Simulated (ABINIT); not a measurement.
# NaCl (Fm-3m): G0W0 in ABINIT against the exchange cutoff, part 2 of 2

How does the gap of NaCl (Fm-3m) converge in the exchange cutoff?

ABINIT 10.8.3; PBE and many-body steps on it, plane waves. Known limits of the many-body steps: not at the basis limit; coarse k mesh.

So far. Step 2 (Screening, 4×4×4 mesh, 80 bands, screening to 163.3 eV): Local fields lower ε∞ by 15 %. On a Γ-centred mesh this coarse the value itself is usually too large, while a short band sum pulls it down.

The database entry behind the starting cell differs from later determinations by our own check (an axis about 0.4 % short against later determinations), so it need not match the best structure at ambient conditions.

### 5. 15.2 Ha

Level of this step: G0W0 on PBE, plane waves, norm-conserving pseudopotentials (ABINIT).

The self-energy is evaluated for the states that the input lists, and the levels follow from it, in one-shot runs by the linearised quasiparticle equation.

The input, run.abi:

```
acell 3*1.0 Angstrom
rprim 
  0.000000000000 2.810000000000 2.810000000000
  2.810000000000 0.000000000000 2.810000000000
  2.810000000000 2.810000000000 0.000000000000
ntypat 2
znucl 11 17
natom 2
typat 1 2
xred 
  0.000000000000 0.000000000000 0.000000000000
  0.500000000000 0.500000000000 0.500000000000
pp_dirpath "pseudos"
pseudos "Na.upf, Cl.upf"
ecut 38
ngkpt 4 4 4
nshiftk 1
shiftk 0 0 0
kptopt 1
chksymbreak 0
istwfk *1
occopt 1
irdwfk 1
optdriver 4
nband 80
gwcalctyp 0
ecutsigx 15.2
symsigma 1
nkptgw 1
kptgw 
  0.0000000000 0.0000000000 0.0000000000
bdgw 
  6 12
ecuteps 6
irdscr 1
ppmodel 1
indata_prefix "in"
outdata_prefix "out"
tmpdata_prefix "tmp"
```

On the command line:

```console
> OMP_NUM_THREADS=1 mpirun -n 4 abinit run.abi > log
```

The program printed:

```text
.Version 10.8.3 of ABINIT. v10.8.2 released Aug 2026.

 Symmetries : space group Fm -3 m (#225); Bravais cF (face-center cubic)
[... echo of the input left out ...]
== DATASET  1 ==================================================================
-   mpi_nproc: 4, omp_nthreads: 1 (-1 if OMP is not activated)

--- !DatasetInfo
iteration_state: {dtset: 1, }
dimensions: {natom: 2, nkpt: 8, mband: 80, nsppol: 1, nspinor: 1, nspden: 1, mpw: 3383, }
cutoff_energies: {ecut:  38.0, pawecutdg:  -1.0, }
[...]
10  10.523  -8.376  -3.598  -3.176   0.861  -0.162  -6.998   1.379  11.902
       11  10.523  -8.376  -3.598  -3.176   0.861  -0.162  -6.998   1.379  11.902
       12  10.523  -8.376  -3.598  -3.176   0.861  -0.162  -6.998   1.379  11.902

== END DATASET(S) ==============================================================
================================================================================

 -outvars: echo values of variables after computation  --------
           etotal      0.0000000000E+00
            nband          80
             nkpt           8
          spgroup         225
 [... the other variables as echoed above ...]

 Calculation completed.
```

Run time: 4.5 s. Hardware: 4 MPI ranks of Arm Neoverse V1, shared host; peak memory 0.55 GiB.

Numbers from this step:

```
G0W0 gap on the points computed              : 8.012 eV
starting gap on the mesh                     : 5.150 eV
k of the valence top                         : 0, 0, 0
k of the conduction bottom                   : 0, 0, 0
least direct G0W0 gap on the computed points : 8.012 eV
```

The gap on the mesh goes from 5.15 eV to 8.01 eV, a correction of +2.86 eV.

### 6. 26.6 Ha

run.abi: that of step 5 with these lines changed.

```diff
@@ -26,3 +26,3 @@
 gwcalctyp 0
-ecutsigx 15.2
+ecutsigx 26.6
 symsigma 1
```

The program printed:

```text
.Version 10.8.3 of ABINIT. v10.8.2 released Aug 2026.

 Symmetries : space group Fm -3 m (#225); Bravais cF (face-center cubic)
[... echo of the input left out ...]
== DATASET  1 ==================================================================
-   mpi_nproc: 4, omp_nthreads: 1 (-1 if OMP is not activated)

--- !DatasetInfo
iteration_state: {dtset: 1, }
dimensions: {natom: 2, nkpt: 8, mband: 80, nsppol: 1, nspinor: 1, nspden: 1, mpw: 3383, }
cutoff_energies: {ecut:  38.0, pawecutdg:  -1.0, }
[...]
10  10.523  -8.376  -3.599  -3.176   0.861  -0.162  -6.999   1.378  11.901
       11  10.523  -8.376  -3.599  -3.176   0.861  -0.162  -6.999   1.378  11.901
       12  10.523  -8.376  -3.599  -3.176   0.861  -0.162  -6.999   1.378  11.901

== END DATASET(S) ==============================================================
================================================================================

 -outvars: echo values of variables after computation  --------
           etotal      0.0000000000E+00
            nband          80
             nkpt           8
          spgroup         225
 [... the other variables as echoed above ...]

 Calculation completed.
```

It took 4.6 s on 4 MPI ranks; peak memory 0.54 GiB.

This step gave:

| Quantity | Value |
| --- | --- |
| G0W0 gap on the points computed | 7.99 eV |
| starting gap on the mesh | 5.150 eV |
| k of the valence top | 0, 0, 0 |
| k of the conduction bottom | 0, 0, 0 |
| least direct G0W0 gap on the computed points | 7.99 eV |

Against the run before, the gap moves by −0.022 eV.

### 7. 38 Ha

run.abi: that of step 6 with these lines changed.

```diff
@@ -26,3 +26,3 @@
 gwcalctyp 0
-ecutsigx 26.6
+ecutsigx 38
 symsigma 1
```

The program printed:

```text
.Version 10.8.3 of ABINIT. v10.8.2 released Aug 2026.

 Symmetries : space group Fm -3 m (#225); Bravais cF (face-center cubic)
[... echo of the input left out ...]
== DATASET  1 ==================================================================
-   mpi_nproc: 4, omp_nthreads: 1 (-1 if OMP is not activated)

--- !DatasetInfo
iteration_state: {dtset: 1, }
dimensions: {natom: 2, nkpt: 8, mband: 80, nsppol: 1, nspinor: 1, nspden: 1, mpw: 3383, }
cutoff_energies: {ecut:  38.0, pawecutdg:  -1.0, }
[...]
10  10.523  -8.376  -3.599  -3.176   0.861  -0.162  -6.999   1.378  11.901
       11  10.523  -8.376  -3.599  -3.176   0.861  -0.162  -6.999   1.378  11.901
       12  10.523  -8.376  -3.599  -3.176   0.861  -0.162  -6.999   1.378  11.901

== END DATASET(S) ==============================================================
================================================================================

 -outvars: echo values of variables after computation  --------
           etotal      0.0000000000E+00
            nband          80
             nkpt           8
          spgroup         225
 [... the other variables as echoed above ...]

 Calculation completed.
```

The job ended after 4.6 s (4 MPI ranks; peak memory 0.58 GiB).

Numbers from this step:

```yaml
g0w0_gap_on_the_points_computed: 7.989 eV
starting_gap_on_the_mesh: 5.150 eV
k_of_the_valence_top: 0, 0, 0
k_of_the_conduction_bottom: 0, 0, 0
least_direct_g0w0_gap_on_the_computed_points: 7.989 eV
```

Against the run before, the gap moves by −0.001 eV.

### 8. The runs together

Times are wall times on 4 MPI ranks of Arm Neoverse V1, shared host, good to a factor of about two. A run's time includes the screening step that it read.

```
    run   mesh  bands  screening cutoff (eV)  DFT gap (eV)  gap on the mesh (eV)  direct (eV)  ε∞ used  time
 3.8 Ha  4×4×4     80                  163.3         5.150                 8.080        8.080     2.38  19 s
 7.6 Ha  4×4×4     80                  163.3         5.150                 8.122        8.122     2.38  20 s
15.2 Ha  4×4×4     80                  163.3         5.150                 8.012        8.012     2.38  21 s
26.6 Ha  4×4×4     80                  163.3         5.150                 7.990        7.990     2.38  21 s
  38 Ha  4×4×4     80                  163.3         5.150                 7.989        7.989     2.38  21 s
```

### 9. Summary of results

- 3.8 Ha: 8.080 eV
- 7.6 Ha: 8.122 eV
- 15.2 Ha: 8.012 eV
- 26.6 Ha: 7.990 eV
- 38 Ha: 7.989 eV
- known limits: not at the basis limit; coarse k mesh

In words: The setting moved: exchange cutoff. From 3.8 Ha to 38 Ha the gap moves by −0.09 eV, not steadily: it passes through 8.12 eV. It holds to 0.03 eV from 15.2 Ha on. Bands and screening cutoff are coupled, so a series along one setting does not show full convergence. Below the screening cutoff the correlation part is cut too. Bands and cutoff are finite, so the gap is not at the basis limit. The miss can reach some tenths of an eV and take either sign; the mesh is an error of its own. In the G0W0 runs levels were corrected at 1 k point alone, so a gap called «on the mesh» is the least over those, and an edge elsewhere would be missed. The 4×4×4 mesh is coarse for this cell, which bears on the long-range parts of exchange and screening.

[Paths, hosts, dates, memory and timing lines, banners, echoed tables and standing remarks are left out of the program output.]

[Logs are printed without paths, hosts, clocks, repeated set-up lines and the standing remarks that a program may print on its own settings, such as how far it seeks lower states.]

[Runs of the session that timed out or met a known fault of the program may be left out.]

[Hosts, paths, dates, database ids (printed as entryN), source tags and the programs' standing remarks are cut or masked in the printed files.]

[G0W0 gaps are taken among the corrected bands and points alone; a level outside them can change the order at an edge.]

[Where the unnamed code stands beside ABINIT at settings called matched, ABINIT's density can come from a denser mesh and the files from another edition; pairs whose starting gaps differed by over 0.03 eV were left out, so agreement reads better than it is.]
